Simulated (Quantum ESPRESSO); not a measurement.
# TePb (Fm-3m): converging a phonon run, part 3 of 4

Which settings are enough for the phonons of TePb (Fm-3m)?

Quantum ESPRESSO 7.5; DFT LDA, scalar-relativistic, plane waves, GBRV ultrasoft pseudopotentials.

So far. Step 6 (Zone-centre analysis): The rule also moves an optical mode by 0.3 cm⁻¹. Step 7 (Modes along a direction of q (1 0 0)): The field moves one mode, from 33 to 95 cm⁻¹; the others stay. The relaxed cell has a = 6.374 Å (conventional setting).

## 10. Ground state, k mesh 3×3×3

Input file scf.in:

```
&CONTROL
  calculation = 'scf'
  prefix      = 'x'
  outdir      = './tmp'
  pseudo_dir  = './pseudo'
  tprnfor     = .true.
  tstress     = .true.
/
&SYSTEM
  ibrav       = 0
  nat         = 2
  ntyp        = 2
  ecutwfc     = 40.0
  ecutrho     = 240.0
  occupations = 'fixed'
  nbnd        = 12
/
&ELECTRONS
  conv_thr         = 1.0d-12
  mixing_beta      = 0.7
  electron_maxstep = 100
/
ATOMIC_SPECIES
 Te    127.6000  Te.upf
 Pb    207.2000  Pb.upf
CELL_PARAMETERS angstrom
    -3.186939221    0.000000000    3.186939221
     0.000000000    3.186939221    3.186939221
    -3.186939221    3.186939221    0.000000000
ATOMIC_POSITIONS crystal
 Te     0.500000000   0.500000000   0.500000000
 Pb     0.000000000   0.000000000   0.000000000
K_POINTS automatic
 3 3 3 0 0 0
```

On the command line:

```console
OMP_NUM_THREADS=1 mpirun -n 2 pw.x -nk 2 -in scf.in > scf.out
```

The log of the run:

```text
[banners, grids, parts of the stress and lines that vanish by symmetry left out]
[banner, memory and clock lines left out]
Program PWSCF v.7.5

[...]
kinetic-energy cutoff     =      40.0000  Ry
     charge density cutoff     =     240.0000  Ry
     scf convergence threshold =      1.0E-12
[...]
Exchange-correlation= SLA  PZ   NOGX NOGC
                           (   1   1   0   0   0   0   0)
[...]
48 Sym. Ops., with inversion, found
[...]
number of k points=     4
[...]
End of self-consistent calculation
[...]
highest occupied, lowest unoccupied level (ev):     7.2970    9.0826
!    total energy              =    -190.62809332 Ry
[...]
convergence has been achieved in  14 iterations
[...]
atom    1 type  1   force =     0.00000000   -0.00000000    0.00000000
     atom    2 type  2   force =    -0.00000000    0.00000000   -0.00000000
     Total force =     0.000000     Total SCF correction =     0.000000
[...]
total   stress  (Ry/bohr**3)                   (kbar)     P=       -0.70
[...]
XML data file, charge density, pseudopotentials, collected wavefunctions
```

Elapsed: 4.2 s, on 2 MPI ranks of Intel Xeon Platinum 8488C (Sapphire Rapids), shared host.

## 11. Zone-centre response, k mesh 3×3×3

It starts from a fresh copy of the ground state of step 10.

Input file ph.in:

```
phonons
&INPUTPH
  prefix = 'x'
  outdir = './tmp'
  fildyn = 's.dyn'
  tr2_ph = 1.0d-18
  epsil  = .true.
/
0.000000000000 0.000000000000 0.000000000000
```

On the command line:

```console
OMP_NUM_THREADS=1 mpirun -n 2 ph.x -nk 2 -in ph.in > ph.out
```

The log of the run:

```text
[banners, grids, parts of the stress and lines that vanish by symmetry left out]
[banner, memory and clock lines left out]
Program PHONON v.7.5

[...]
Exchange-correlation= PZ
                           (   1   1   0   0   0   0   0)
[...]
kinetic-energy cut-off    =      40.0000  Ry
     charge density cut-off    =     240.0000  Ry
     convergence threshold     =      1.0E-18
[...]
Exchange-correlation= PZ
                           (   1   1   0   0   0   0   0)
[...]
q = (   0.0000000   0.0000000   0.0000000 )
     49 Sym.Ops. (with q -> -q+G )
     G cutoff =  440.9880  (  27317 G-vectors)     FFT grid: ( 45, 45, 45)
     G cutoff =  293.9920  (  15009 G-vectors)  smooth grid: ( 36, 36, 36)
     number of k points=     4
[...]
Mode symmetry, O_h (m-3m)  point group:
[...]
Dielectric constant
[...]
End of electric fields calculation
          Dielectric constant in cartesian axis
[...]
Ey  (       -0.00000       -3.43513        0.00000 )
      Ez  (       -0.00000       -0.00000       -3.43513 )
           atom    2  Pb    Mean Z*:        5.30768
      Ex  (        5.30768        0.00000       -0.00000 )
      Ey  (        0.00000        5.30768       -0.00000 )
      Ez  (       -0.00000       -0.00000        5.30768 )
          Effective charges Sum: Mean:        1.87255
[...]
Effective charges (d Force / dE) in cartesian axis with asr applied:
           atom    1  Te    Mean Z*:       -4.37140
[...]
atom    2  Pb    Mean Z*:        4.37140
[...]
q = (    0.000000000   0.000000000   0.000000000 )
[...]
freq (    1) =      -0.804452 [THz] =     -26.833628 [cm-1]
     freq (    2) =      -0.804452 [THz] =     -26.833628 [cm-1]
     freq (    3) =      -0.804452 [THz] =     -26.833628 [cm-1]
     freq (    4) =      -0.141407 [THz] =      -4.716846 [cm-1]
     freq (    5) =      -0.141407 [THz] =      -4.716846 [cm-1]
     freq (    6) =      -0.141407 [THz] =      -4.716846 [cm-1]
[...]
Mode symmetry, O_h (m-3m)  point group:
     freq (   1-   3) =        -26.8  [cm-1]   --> T_1u G_15  G_4- I
     freq (   4-   6) =         -4.7  [cm-1]   --> T_1u G_15  G_4- I
```

Elapsed: 24 s, on 2 MPI ranks; 48 s of CPU time.

## 12. Ground state, k mesh 4×4×4

Changes to scf.in since step 10:

```diff
@@ -33,2 +33,2 @@
 K_POINTS automatic
- 3 3 3 0 0 0
+ 4 4 4 0 0 0
```

On the command line:

```console
OMP_NUM_THREADS=1 mpirun -n 2 pw.x -nk 2 -in scf.in > scf.out
```

The log of the run:

```text
[banners, grids, parts of the stress and lines that vanish by symmetry left out]
[banner, memory and clock lines left out]
Program PWSCF v.7.5

[...]
kinetic-energy cutoff     =      40.0000  Ry
     charge density cutoff     =     240.0000  Ry
     scf convergence threshold =      1.0E-12
[...]
Exchange-correlation= SLA  PZ   NOGX NOGC
                           (   1   1   0   0   0   0   0)
[...]
48 Sym. Ops., with inversion, found
[...]
number of k points=     8
[...]
c_bands:  3 eigenvalues not converged
[...]
End of self-consistent calculation
[...]
highest occupied, lowest unoccupied level (ev):     7.7407    8.2712
!    total energy              =    -190.62330322 Ry
[...]
convergence has been achieved in  16 iterations
[...]
atom    1 type  1   force =     0.00000000    0.00000000   -0.00000000
     atom    2 type  2   force =     0.00000000    0.00000000   -0.00000000
     Total force =     0.000000     Total SCF correction =     0.000000
[...]
total   stress  (Ry/bohr**3)                   (kbar)     P=        0.35
[...]
XML data file, charge density, pseudopotentials, collected wavefunctions
```

Elapsed: 5.3 s, on 2 MPI ranks; 10 s of CPU time.

## 13. Linear response at Γ, k mesh 4×4×4

It starts from a fresh copy of the ground state of step 12.

ph.in is that of step 11.

On the command line:

```console
OMP_NUM_THREADS=1 mpirun -n 2 ph.x -nk 2 -in ph.in > ph.out
```

The log of the run:

```text
[banners, grids, parts of the stress and lines that vanish by symmetry left out]
[banner, memory and clock lines left out]
Program PHONON v.7.5

[...]
Exchange-correlation= PZ
                           (   1   1   0   0   0   0   0)
[...]
kinetic-energy cut-off    =      40.0000  Ry
     charge density cut-off    =     240.0000  Ry
     convergence threshold     =      1.0E-18
[...]
Exchange-correlation= PZ
                           (   1   1   0   0   0   0   0)
[...]
q = (   0.0000000   0.0000000   0.0000000 )
     49 Sym.Ops. (with q -> -q+G )
     G cutoff =  440.9880  (  27317 G-vectors)     FFT grid: ( 45, 45, 45)
     G cutoff =  293.9920  (  15009 G-vectors)  smooth grid: ( 36, 36, 36)
     number of k points=     8
[...]
Mode symmetry, O_h (m-3m)  point group:
[...]
Dielectric constant
[...]
End of electric fields calculation
          Dielectric constant in cartesian axis
[...]
Ey  (       -0.00000       -5.44972        0.00000 )
      Ez  (       -0.00000        0.00000       -5.44972 )
           atom    2  Pb    Mean Z*:        4.80555
      Ex  (        4.80555        0.00000        0.00000 )
      Ey  (        0.00000        4.80555        0.00000 )
      Ez  (        0.00000        0.00000        4.80555 )
          Effective charges Sum: Mean:       -0.64417
[...]
Effective charges (d Force / dE) in cartesian axis with asr applied:
           atom    1  Te    Mean Z*:       -5.12764
[...]
atom    2  Pb    Mean Z*:        5.12764
[...]
q = (    0.000000000   0.000000000   0.000000000 )
[...]
freq (    1) =      -1.354396 [THz] =     -45.177788 [cm-1]
     freq (    2) =      -1.354396 [THz] =     -45.177788 [cm-1]
     freq (    3) =      -1.354396 [THz] =     -45.177788 [cm-1]
     freq (    4) =      -0.143107 [THz] =      -4.773546 [cm-1]
     freq (    5) =      -0.143107 [THz] =      -4.773546 [cm-1]
     freq (    6) =      -0.143107 [THz] =      -4.773546 [cm-1]
[...]
Mode symmetry, O_h (m-3m)  point group:
     freq (   1-   3) =        -45.2  [cm-1]   --> T_1u G_15  G_4- I
     freq (   4-   6) =         -4.8  [cm-1]   --> T_1u G_15  G_4- I
```

Run time: 34 s. Hardware: 2 MPI ranks; 67 s of CPU time.

## 14. Zone-centre response, k mesh 6×6×6

It starts from a fresh copy of the ground state of step 4.

ph.in is that of step 13.

The log of the run:

```text
[banners, grids, parts of the stress and lines that vanish by symmetry left out]
[banner, memory and clock lines left out]
Program PHONON v.7.5

[...]
Exchange-correlation= PZ
                           (   1   1   0   0   0   0   0)
[...]
kinetic-energy cut-off    =      40.0000  Ry
     charge density cut-off    =     240.0000  Ry
     convergence threshold     =      1.0E-18
[...]
Exchange-correlation= PZ
                           (   1   1   0   0   0   0   0)
[...]
q = (   0.0000000   0.0000000   0.0000000 )
     49 Sym.Ops. (with q -> -q+G )
     G cutoff =  440.9880  (  27317 G-vectors)     FFT grid: ( 45, 45, 45)
     G cutoff =  293.9920  (  15009 G-vectors)  smooth grid: ( 36, 36, 36)
     number of k points=    16
[...]
Mode symmetry, O_h (m-3m)  point group:
[...]
Dielectric constant
[...]
End of electric fields calculation
          Dielectric constant in cartesian axis
[...]
Ey  (       -0.00000       -5.72971        0.00000 )
      Ez  (        0.00000        0.00000       -5.72971 )
           atom    2  Pb    Mean Z*:        5.66095
      Ex  (        5.66095       -0.00000        0.00000 )
      Ey  (       -0.00000        5.66095       -0.00000 )
      Ez  (        0.00000       -0.00000        5.66095 )
          Effective charges Sum: Mean:       -0.06876
[...]
Effective charges (d Force / dE) in cartesian axis with asr applied:
           atom    1  Te    Mean Z*:       -5.69533
[...]
atom    2  Pb    Mean Z*:        5.69533
[...]
q = (    0.000000000   0.000000000   0.000000000 )
[...]
freq (    1) =      -0.142093 [THz] =      -4.739717 [cm-1]
     freq (    2) =      -0.142093 [THz] =      -4.739717 [cm-1]
     freq (    3) =      -0.142093 [THz] =      -4.739717 [cm-1]
     freq (    4) =       0.987901 [THz] =      32.952837 [cm-1]
     freq (    5) =       0.987901 [THz] =      32.952837 [cm-1]
     freq (    6) =       0.987901 [THz] =      32.952837 [cm-1]
[...]
Mode symmetry, O_h (m-3m)  point group:
     freq (   1-   3) =         -4.7  [cm-1]   --> T_1u G_15  G_4- I
     freq (   4-   6) =         33.0  [cm-1]   --> T_1u G_15  G_4- I
```

It took 55 s on 2 MPI ranks; 1.8 min of CPU time.

The highest optical mode without the LO-TO term lies at 33.0 cm⁻¹, +78.1 from the run before.

## 15. Ground state, k mesh 8×8×8

Changes to scf.in since step 12:

```diff
@@ -33,2 +33,2 @@
 K_POINTS automatic
- 4 4 4 0 0 0
+ 8 8 8 0 0 0
```

On the command line:

```console
OMP_NUM_THREADS=1 mpirun -n 2 pw.x -nk 2 -in scf.in > scf.out
```

The log of the run:

```text
[banners, grids, parts of the stress and lines that vanish by symmetry left out]
[banner, memory and clock lines left out]
Program PWSCF v.7.5

[...]
kinetic-energy cutoff     =      40.0000  Ry
     charge density cutoff     =     240.0000  Ry
     scf convergence threshold =      1.0E-12
[...]
Exchange-correlation= SLA  PZ   NOGX NOGC
                           (   1   1   0   0   0   0   0)
[...]
48 Sym. Ops., with inversion, found
[...]
number of k points=    29
[...]
c_bands:  3 eigenvalues not converged
     c_bands:  2 eigenvalues not converged
     c_bands:  2 eigenvalues not converged
     c_bands:  4 eigenvalues not converged
[...]
c_bands:  4 eigenvalues not converged
     c_bands:  4 eigenvalues not converged
[...]
End of self-consistent calculation
[...]
highest occupied, lowest unoccupied level (ev):     7.7436    8.2740
!    total energy              =    -190.62395546 Ry
[...]
convergence has been achieved in  15 iterations
[...]
atom    1 type  1   force =    -0.00000000    0.00000000   -0.00000000
     atom    2 type  2   force =     0.00000000    0.00000000    0.00000000
     Total force =     0.000000     Total SCF correction =     0.000000
[...]
total   stress  (Ry/bohr**3)                   (kbar)     P=        0.03
[...]
XML data file, charge density, pseudopotentials, collected wavefunctions
```

The job ended after 9.5 s (2 MPI ranks).

## 16. Zone-centre response, k mesh 8×8×8

It starts from a fresh copy of the ground state of step 15.

ph.in is that of step 14.

On the command line:

```console
OMP_NUM_THREADS=1 mpirun -n 2 ph.x -nk 2 -in ph.in > ph.out
```

The log of the run:

```text
[banners, grids, parts of the stress and lines that vanish by symmetry left out]
[banner, memory and clock lines left out]
Program PHONON v.7.5

[...]
Exchange-correlation= PZ
                           (   1   1   0   0   0   0   0)
[...]
kinetic-energy cut-off    =      40.0000  Ry
     charge density cut-off    =     240.0000  Ry
     convergence threshold     =      1.0E-18
[...]
Exchange-correlation= PZ
                           (   1   1   0   0   0   0   0)
[...]
q = (   0.0000000   0.0000000   0.0000000 )
     49 Sym.Ops. (with q -> -q+G )
     G cutoff =  440.9880  (  27317 G-vectors)     FFT grid: ( 45, 45, 45)
     G cutoff =  293.9920  (  15009 G-vectors)  smooth grid: ( 36, 36, 36)
     number of k points=    29
[...]
Mode symmetry, O_h (m-3m)  point group:
[...]
Dielectric constant
[...]
End of electric fields calculation
          Dielectric constant in cartesian axis
[...]
Ey  (       -0.00000       -5.99842        0.00000 )
      Ez  (       -0.00000        0.00000       -5.99842 )
           atom    2  Pb    Mean Z*:        5.92936
      Ex  (        5.92936       -0.00000       -0.00000 )
      Ey  (       -0.00000        5.92936        0.00000 )
      Ez  (       -0.00000        0.00000        5.92936 )
          Effective charges Sum: Mean:       -0.06906
[...]
Effective charges (d Force / dE) in cartesian axis with asr applied:
           atom    1  Te    Mean Z*:       -5.96389
[...]
atom    2  Pb    Mean Z*:        5.96389
[...]
q = (    0.000000000   0.000000000   0.000000000 )
[...]
freq (    1) =      -0.142102 [THz] =      -4.740007 [cm-1]
     freq (    2) =      -0.142102 [THz] =      -4.740007 [cm-1]
     freq (    3) =      -0.142102 [THz] =      -4.740007 [cm-1]
     freq (    4) =       1.274720 [THz] =      42.520089 [cm-1]
     freq (    5) =       1.274720 [THz] =      42.520089 [cm-1]
     freq (    6) =       1.274720 [THz] =      42.520089 [cm-1]
[...]
Mode symmetry, O_h (m-3m)  point group:
     freq (   1-   3) =         -4.7  [cm-1]   --> T_1u G_15  G_4- I
     freq (   4-   6) =         42.5  [cm-1]   --> T_1u G_15  G_4- I
```

Wall time 96 s (2 MPI ranks); 3.2 min of CPU time.

The highest optical mode without the LO-TO term lies at 42.5 cm⁻¹, +9.6 from the run before.

## 17. Ground state, k mesh 10×10×10

Changes to scf.in since step 15:

```diff
@@ -33,2 +33,2 @@
 K_POINTS automatic
- 8 8 8 0 0 0
+ 10 10 10 0 0 0
```

On the command line:

```console
OMP_NUM_THREADS=1 mpirun -n 2 pw.x -nk 2 -in scf.in > scf.out
```

The log of the run:

```text
[banners, grids, parts of the stress and lines that vanish by symmetry left out]
[banner, memory and clock lines left out]
Program PWSCF v.7.5

[...]
kinetic-energy cutoff     =      40.0000  Ry
     charge density cutoff     =     240.0000  Ry
     scf convergence threshold =      1.0E-12
[...]
Exchange-correlation= SLA  PZ   NOGX NOGC
                           (   1   1   0   0   0   0   0)
[...]
48 Sym. Ops., with inversion, found
[...]
number of k points=    47
[...]
c_bands:  2 eigenvalues not converged
     c_bands:  2 eigenvalues not converged
     c_bands:  4 eigenvalues not converged
     c_bands:  2 eigenvalues not converged
[...]
c_bands:  3 eigenvalues not converged
     c_bands:  3 eigenvalues not converged
[...]
End of self-consistent calculation
[...]
highest occupied, lowest unoccupied level (ev):     7.7435    8.2742
!    total energy              =    -190.62398058 Ry
[...]
convergence has been achieved in  15 iterations
[...]
atom    1 type  1   force =     0.00000000    0.00000000   -0.00000000
     atom    2 type  2   force =     0.00000000    0.00000000   -0.00000000
     Total force =     0.000000     Total SCF correction =     0.000000
[...]
total   stress  (Ry/bohr**3)                   (kbar)     P=       -0.09
[...]
XML data file, charge density, pseudopotentials, collected wavefunctions
```

Wall time 14 s (2 MPI ranks); 28 s of CPU time.

## 18. Linear response at Γ, k mesh 10×10×10

It starts from a fresh copy of the ground state of step 17.

ph.in is that of step 16.

On the command line:

```console
OMP_NUM_THREADS=1 mpirun -n 2 ph.x -nk 2 -in ph.in > ph.out
```

The log of the run:

```text
[banners, grids, parts of the stress and lines that vanish by symmetry left out]
[banner, memory and clock lines left out]
Program PHONON v.7.5

[...]
Exchange-correlation= PZ
                           (   1   1   0   0   0   0   0)
[...]
kinetic-energy cut-off    =      40.0000  Ry
     charge density cut-off    =     240.0000  Ry
     convergence threshold     =      1.0E-18
[...]
Exchange-correlation= PZ
                           (   1   1   0   0   0   0   0)
[...]
q = (   0.0000000   0.0000000   0.0000000 )
     49 Sym.Ops. (with q -> -q+G )
     G cutoff =  440.9880  (  27317 G-vectors)     FFT grid: ( 45, 45, 45)
     G cutoff =  293.9920  (  15009 G-vectors)  smooth grid: ( 36, 36, 36)
     number of k points=    47
[...]
Mode symmetry, O_h (m-3m)  point group:
[...]
Dielectric constant
[...]
End of electric fields calculation
          Dielectric constant in cartesian axis
[...]
Ey  (       -0.00000       -6.03221        0.00000 )
      Ez  (       -0.00000       -0.00000       -6.03221 )
           atom    2  Pb    Mean Z*:        6.02112
      Ex  (        6.02112       -0.00000        0.00000 )
      Ey  (       -0.00000        6.02112        0.00000 )
      Ez  (        0.00000        0.00000        6.02112 )
          Effective charges Sum: Mean:       -0.01109
[...]
Effective charges (d Force / dE) in cartesian axis with asr applied:
           atom    1  Te    Mean Z*:       -6.02667
[...]
atom    2  Pb    Mean Z*:        6.02667
[...]
q = (    0.000000000   0.000000000   0.000000000 )
[...]
freq (    1) =      -0.142200 [THz] =      -4.743292 [cm-1]
     freq (    2) =      -0.142200 [THz] =      -4.743292 [cm-1]
     freq (    3) =      -0.142200 [THz] =      -4.743292 [cm-1]
     freq (    4) =       1.370991 [THz] =      45.731335 [cm-1]
     freq (    5) =       1.370991 [THz] =      45.731335 [cm-1]
     freq (    6) =       1.370991 [THz] =      45.731335 [cm-1]
[...]
Mode symmetry, O_h (m-3m)  point group:
     freq (   1-   3) =         -4.7  [cm-1]   --> T_1u G_15  G_4- I
     freq (   4-   6) =         45.7  [cm-1]   --> T_1u G_15  G_4- I
```

The job ended after 2.4 min (2 MPI ranks).

The highest optical mode without the LO-TO term lies at 45.7 cm⁻¹, +3.2 from the run before.

## 19. The series together: k divisions

No sum rule. Series, by row:

```csv
k divisions (longest),mode 1 (cm⁻¹),mode 2 (cm⁻¹),mode 3 (cm⁻¹),mode 4 (cm⁻¹),mode 5 (cm⁻¹),mode 6 (cm⁻¹),mean ε∞,pressure (GPa),CPU time (s)
2,-223.2,-223.2,-223.2,-5.12,-5.12,-5.12,935.9,8.59,58.1
3,-26.83,-26.83,-26.83,-4.72,-4.72,-4.72,13.8,-0.07,55.7
4,-45.18,-45.18,-45.18,-4.77,-4.77,-4.77,63.24,0.03,77.1
6,-4.74,-4.74,-4.74,32.95,32.95,32.95,39.41,0.02,125.6
8,-4.74,-4.74,-4.74,42.52,42.52,42.52,36.62,0,210.3
10,-4.74,-4.74,-4.74,45.73,45.73,45.73,34.9,-0.01,318.3
```

Shifts of the modes along the series. Table of frequency less that of the tightest run, optical mode 1 by k divisions:

```csv
k divisions,"frequency less that of the tightest run, optical mode 1 (cm⁻¹)"
2.00,-269
3.00,-72.6
4.00,-90.9
6.00,-12.8
8.00,-3.21
10.00,0
```

The loosest runs are far off; in its optical modes the run next to the reference lies 3.21 cm⁻¹ from it.

(Continued in part 4 of 4.)

[Host names and launcher messages were left out of these logs when they were recorded.]

[Logs are printed without paths, hosts, clocks, repeated set-up lines and the standing remarks that a program may print on its own settings, such as how far it seeks lower states.]

[Hosts, paths, dates, database ids (printed as entryN), source tags and the programs' standing remarks are cut or masked in the printed files.]
